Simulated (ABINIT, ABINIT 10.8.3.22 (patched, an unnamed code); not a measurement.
# Quasiparticle gap of KMgH3 (Pm-3m) in ABINIT

How does a plane-wave GW calculation on KMgH3 (Pm-3m) run from the first input to the gap?

Calculated with ABINIT 10.8.3.22 (patched build); LDA and many-body steps on it, plane waves.

### Step 1. Set-up

The structure is cubic, space group Pm-3m (No. 221). The conventional cell has a = 4.025 Å, b = 4.025 Å, c = 4.025 Å, α = 90.00°, β = 90.00°, γ = 90.00°. Nearest to K lie 12 H at 2.85 Å. Mg has 6 H at 2.01 Å nearest. H has 2 Mg at 2.01 Å and 8 H at 2.85 Å and 4 K at 2.85 Å nearest. Farther neighbours are not listed.

As a file:

```cif
data_structure
_symmetry_space_group_name_H-M 'P 1'
_symmetry_Int_Tables_number 1
_cell_length_a 4.0250
_cell_length_b 4.0250
_cell_length_c 4.0250
_cell_angle_alpha 90.000
_cell_angle_beta 90.000
_cell_angle_gamma 90.000
_cell_volume 65.21
loop_
_atom_site_label
_atom_site_type_symbol
_atom_site_fract_x
_atom_site_fract_y
_atom_site_fract_z
_atom_site_occupancy
K1 K 0.00000 0.00000 0.00000 1
Mg2 Mg 0.50000 0.50000 0.50000 1
H3 H 0.00000 0.50000 0.50000 1
H4 H 0.50000 0.00000 0.50000 1
H5 H 0.50000 0.50000 0.00000 1
```

The cell and positions come from the Crystallography Open Database and are kept as given unless a step says otherwise.

### Step 2. Ground state

This step: ABINIT 10.8.3.22 (patched build); DFT, LDA, plane waves, norm-conserving pseudopotentials.

The ground-state density comes first.

run.abi

```
acell 3*1.0 Angstrom
rprim 
  4.025000000000 0.000000000000 0.000000000000
  0.000000000000 4.025000000000 0.000000000000
  0.000000000000 0.000000000000 4.025000000000
ntypat 3
znucl 19 12 1
natom 5
typat 1 2 3 3 3
xred 
  0.000000000000 0.000000000000 0.000000000000
  0.500000000000 0.500000000000 0.500000000000
  0.000000000000 0.500000000000 0.500000000000
  0.500000000000 0.000000000000 0.500000000000
  0.500000000000 0.500000000000 0.000000000000
pp_dirpath "pseudos"
pseudos "K.upf, Mg.upf, H.upf"
ecut 38
ngkpt 6 6 6
nshiftk 1
shiftk 0 0 0
kptopt 1
chksymbreak 0
nband 17
occopt 1
tolvrs 1e-10
nstep 60
prtwf 0
optforces 0
optstress 0
indata_prefix "in"
outdata_prefix "out"
tmpdata_prefix "tmp"
```

Started as:

```console
$ abinit run.abi > log
```

Numbers of over 12 decimals in the logs are rounded to 6 here.

The log of the run:

```text
.Version 10.8.3.22 of ABINIT. v10.8.2 released Aug 2026.

 Symmetries : space group Pm -3 m (#221); Bravais cP (primitive cubic)
================================================================================
 Values of the parameters that define the memory need of the present run
     intxc =       0    ionmov =       0      iscf =       7    lmnmax =       6
     lnmax =       6     mgfft =      45  mpssoang =       3    mqgrid =    3001
     natom =       5  nloc_mem =       1    nspden =       1   nspinor =       1
    nsppol =       1      nsym =      48    n1xccc =    2501    ntypat =       3
    occopt =       1   xclevel =       1
-    mband =          17        mffmem =           1         mkmem =          20
       mpw =        4948          nfft =       91125          nkpt =          20
================================================================================
  Rough estimation (10% accuracy) of disk space for files :
================================================================================

--------------------------------------------------------------------------------
------------- Echo of variables that govern the present computation ------------
--------------------------------------------------------------------------------
 -outvars: echo values of preprocessed input variables --------
            acell      1.8897261259E+00  1.8897261259E+00  1.8897261259E+00 Bohr

      chksymbreak           0
             ecut      3.80000000E+01 Hartree
-          fftalg         112

              ixc       -1012
              kpt      0.00000000E+00  0.00000000E+00  0.00000000E+00
                       1.66666667E-01  0.00000000E+00  0.00000000E+00
                       3.33333333E-01  0.00000000E+00  0.00000000E+00
                       5.00000000E-01  0.00000000E+00  0.00000000E+00
                       1.66666667E-01  1.66666667E-01  0.00000000E+00
                       3.33333333E-01  1.66666667E-01  0.00000000E+00
                       5.00000000E-01  1.66666667E-01  0.00000000E+00
                       3.33333333E-01  3.33333333E-01  0.00000000E+00
                       5.00000000E-01  3.33333333E-01  0.00000000E+00
   [... 9 further rows ...]
                       5.00000000E-01  5.00000000E-01  3.33333333E-01
                       5.00000000E-01  5.00000000E-01  5.00000000E-01
         kptrlatt        6    0    0      0    6    0      0    0    6
          kptrlen      4.56368859E+01
P           mkmem          20
            natom           5
            nband          17
            ngfft          45      45      45
             nkpt          20
            nstep          60
             nsym          48
           ntypat           3
              occ      2.000000  2.000000  2.000000  2.000000  2.000000  2.000000
                       2.000000  2.000000  2.000000  2.000000  2.000000  0.000000
                       0.000000  0.000000  0.000000  0.000000  0.000000
        optforces           0
        optstress           0
            prtwf           0
            rprim      4.0250000000E+00  0.0000000000E+00  0.0000000000E+00
[...]
spgroup         221

           tolvrs      1.00000000E-10

             xred      0.0000000000E+00  0.0000000000E+00  0.0000000000E+00
[...]
znucl       19.00000   12.00000    1.00000

================================================================================

 chkinp: Checking input parameters for consistency.

================================================================================
== DATASET  1 ==================================================================
-   mpi_nproc: 1, omp_nthreads: -1 (-1 if OMP is not activated)

--- !DatasetInfo
iteration_state: {dtset: 1, }
dimensions: {natom: 5, nkpt: 20, mband: 17, nsppol: 1, nspinor: 1, nspden: 1, mpw: 4948, }
cutoff_energies: {ecut:  38.0, pawecutdg:  -1.0, }
electrons: {nelect:   2.20000000E+01, charge:   0.00000000E+00, occopt:   1.00000000E+00, tsmear:   1.00000000E-02, }

 Real(R)+Recip(G) space primitive vectors, cartesian coordinates (Bohr,Bohr^-1):
 R(1)=  7.6061477  0.0000000  0.0000000  G(1)=  0.1314726  0.0000000  0.0000000
 R(2)=  0.0000000  7.6061477  0.0000000  G(2)=  0.0000000  0.1314726  0.0000000
 R(3)=  0.0000000  0.0000000  7.6061477  G(3)=  0.0000000  0.0000000  0.1314726
 Unit cell volume ucvol=  4.4004213E+02 bohr^3
 Angles (23,13,12)=  9.00000000E+01  9.00000000E+01  9.00000000E+01 degrees

 getcut: wavevector=  0.0000  0.0000  0.0000  ngfft=  45  45  45
         ecut(hartree)=     38.000   => boxcut(ratio)=   2.08464

--- Pseudopotential description ------------------------------------------------
- K Generated using ONCVPSP code by D. R. Hamann
- 19.00000   9.00000  180309                  znucl, zion, pspdat
12 -1012 2 -1 2170                            pspcod,pspxc,lmax,lloc,mmax
     nproj     2     2     2
  pspatm : epsatm=    8.21740868
         --- l  ekb(1:nproj) -->
[...]
pspatm: atomic psp has been read  and splines computed

- Mg Generated using ONCVPSP code by D. R. Hamann
- 12.00000  10.00000  180309                  znucl, zion, pspdat
12 -1012 1 -1 1510                            pspcod,pspxc,lmax,lloc,mmax
     nproj     2     2     0
  pspatm : epsatm=    9.23542517
         --- l  ekb(1:nproj) -->
[...]
pspatm: atomic psp has been read  and splines computed

- H Generated using ONCVPSP code by D. R. Hamann
-  1.00000   1.00000  180309                  znucl, zion, pspdat
12 -1012 1 -1 1180                            pspcod,pspxc,lmax,lloc,mmax
     nproj     2     1     0
  pspatm : epsatm=    0.35439867
         --- l  ekb(1:nproj) -->
[...]
1   -0.275071
 pspatm: atomic psp has been read  and splines computed

   4.07352657E+02                                ecore*ucvol(ha*bohr**3)
--------------------------------------------------------------------------------

_setup2: Arith. and geom. avg. npw (full set) are    4921.532    4921.504

================================================================================

--- !BeginCycle
iteration_state: {dtset: 1, }
solver: {iscf: 7, nstep: 60, nline: 4, wfoptalg: 0, }
tolerances: {tolvrs: 1.00E-10, }

     iter   Etot(hartree)      deltaE(h)  residm     vres2
 ETOT  1  -90.923058457484    -9.092E+01 1.194E-01 1.530E+02
 ETOT  2  -90.979316714774    -5.626E-02 4.187E-03 9.813E-01
 ETOT  3  -90.979461289294    -1.446E-04 3.404E-03 4.593E-01
 ETOT  4  -90.979488543017    -2.725E-05 4.902E-04 2.483E-02
 ETOT  5  -90.979489966195    -1.423E-06 7.588E-04 1.370E-03
 ETOT  6  -90.979490061081    -9.489E-08 2.625E-04 1.519E-05
 ETOT  7  -90.979490066224    -5.143E-09 4.208E-04 1.428E-06
 ETOT  8  -90.979490066455    -2.315E-10 2.567E-04 1.337E-08
 ETOT  9  -90.979490066455     1.279E-13 6.955E-04 6.279E-10
 ETOT 10  -90.979490066453     2.089E-12 2.984E-04 9.652E-13

 At SCF step   10       vres2   =  9.65E-13 < tolvrs=  1.00E-10 =>converged.

--- !ResultsGS
iteration_state: {dtset: 1, }
comment   : Summary of ground state results
lattice_vectors:
- [  7.6061477,   0.0000000,   0.0000000, ]
- [  0.0000000,   7.6061477,   0.0000000, ]
- [  0.0000000,   0.0000000,   7.6061477, ]
lattice_lengths: [   7.60615,    7.60615,    7.60615, ]
lattice_angles: [ 90.000,  90.000,  90.000, ] # degrees, (23, 13, 12)
lattice_volume:   4.4004213E+02
convergence: {deltae:  2.089E-12, res2:  9.652E-13, residm:  2.984E-04, diffor:  0.000E+00, }
etotal    :  -9.09794901E+01
entropy   :   0.00000000E+00
fermie    :   6.84931933E-02
cartesian_stress_tensor: null
pressure_GPa: null
xred      :
- [  0.0000E+00,   0.0000E+00,   0.0000E+00,  K]
- [  5.0000E-01,   5.0000E-01,   5.0000E-01, Mg]
- [  0.0000E+00,   5.0000E-01,   5.0000E-01,  H]
- [  5.0000E-01,   0.0000E+00,   5.0000E-01,  H]
- [  5.0000E-01,   5.0000E-01,   0.0000E+00,  H]
cartesian_forces: null
force_length_stats: {min: null, max: null, mean: null, }

 Integrated electronic density in atomic spheres:
 ------------------------------------------------
 Atom  Sphere_radius  Integrated_density
[...]
================================================================================

 ----iterations are completed or convergence reached----

 Mean square residual over all n,k,spin=   20.950E-07; max=  29.842E-05
 reduced coordinates (array xred) for    5 atoms
       0.000000000000      0.000000000000      0.000000000000
       0.500000000000      0.500000000000      0.500000000000
       0.000000000000      0.500000000000      0.500000000000
       0.500000000000      0.000000000000      0.500000000000
       0.500000000000      0.500000000000      0.000000000000
 rms dE/dt=  0.0000E+00; max dE/dt=  0.0000E+00; dE/dt below (all hartree)
    1       0.000000000000      0.000000000000      0.000000000000
    2       0.000000000000      0.000000000000      0.000000000000
    3       0.000000000000      0.000000000000      0.000000000000
    4       0.000000000000      0.000000000000      0.000000000000
    5       0.000000000000      0.000000000000      0.000000000000

 cartesian coordinates (angstrom) at end:
    1      0.000000     0.000000     0.000000
    2      2.012500     2.012500     2.012500
    3      0.000000     2.012500     2.012500
    4      2.012500     0.000000     2.012500
    5      2.012500     2.012500     0.000000
 length scales=  1.889726125908  1.889726125908  1.889726125908 bohr
              =  1.000000000000  1.000000000000  1.000000000000 angstroms
 prteigrs : about to open file out_EIG
 Fermi (or HOMO) energy (hartree) =   0.06849   Average Vxc (hartree)=  -0.32899
 Eigenvalues (hartree) for nkpt=  20  k points:
 kpt#   1, nband= 17, wtk=  0.00463, kpt=  0.0000  0.0000  0.0000 (reduced coord)
  -2.64076   -1.44358   -1.44358   -1.44358   -0.98901   -0.38838   -0.38838   -0.38838
  -0.13851    0.05033    0.05033    0.27012    0.27012    0.27012    0.35639    0.35639
   0.38910
 prteigrs : prtvol=0 or 1, do not print more k-points.

--- !EnergyTerms
iteration_state     : {dtset: 1, }
comment             : Components of total free energy in Hartree
kinetic             :  4.56967110177000E+01
hartree             :  2.94518974163122E+01
xc                  : -1.49458860104540E+01
Ewald energy        : -4.64833495829085E+01
psp_core            :  9.25712859590245E-01
local_psp           : -9.14724347043657E+01
non_local_psp       : -1.41521410623275E+01
total_energy        : -9.09794900664532E+01
total_energy_eV     : -2.47567804466065E+03
band_energy         : -1.83653545964211E+01

== END DATASET(S) ==============================================================
================================================================================

 -outvars: echo values of variables after computation  --------
           etotal     -9.0979490066E+01
            nband          17
             nkpt          20
          spgroup         221
 [... the other variables as echoed above ...]

 Calculation completed.
```

It took 46 s on 1 MPI rank of Arm Neoverse V1, shared host; peak memory 0.1 GiB.

Numbers from this step:

```yaml
total_energy: -2475.6780 eV
gap: 2.048 eV
k_of_the_valence_top: 0.5, 0, 0
k_of_the_conduction_bottom: 0.5, 0.5, 0.5
least_direct_gap: 4.216 eV
```

The gap is indirect, with the least direct gap 2.17 eV higher.

(Continued in part 2 of 3.)

[Paths, hosts, dates, memory and timing lines, banners, echoed tables and standing remarks are left out of the program output.]

[Logs are printed without paths, hosts, clocks, repeated set-up lines and the standing remarks that a program may print on its own settings, such as how far it seeks lower states.]

[Runs of the session that timed out or met a known fault of the program may be left out.]

[Hosts, paths, dates, database ids (printed as entryN), source tags and the programs' standing remarks are cut or masked in the printed files.]

[G0W0 gaps are taken among the corrected bands and points alone; a level outside them can change the order at an edge.]

[Where the unnamed code stands beside ABINIT at settings called matched, ABINIT's density can come from a denser mesh and the files from another edition; pairs whose starting gaps differed by over 0.03 eV were left out, so agreement reads better than it is.]
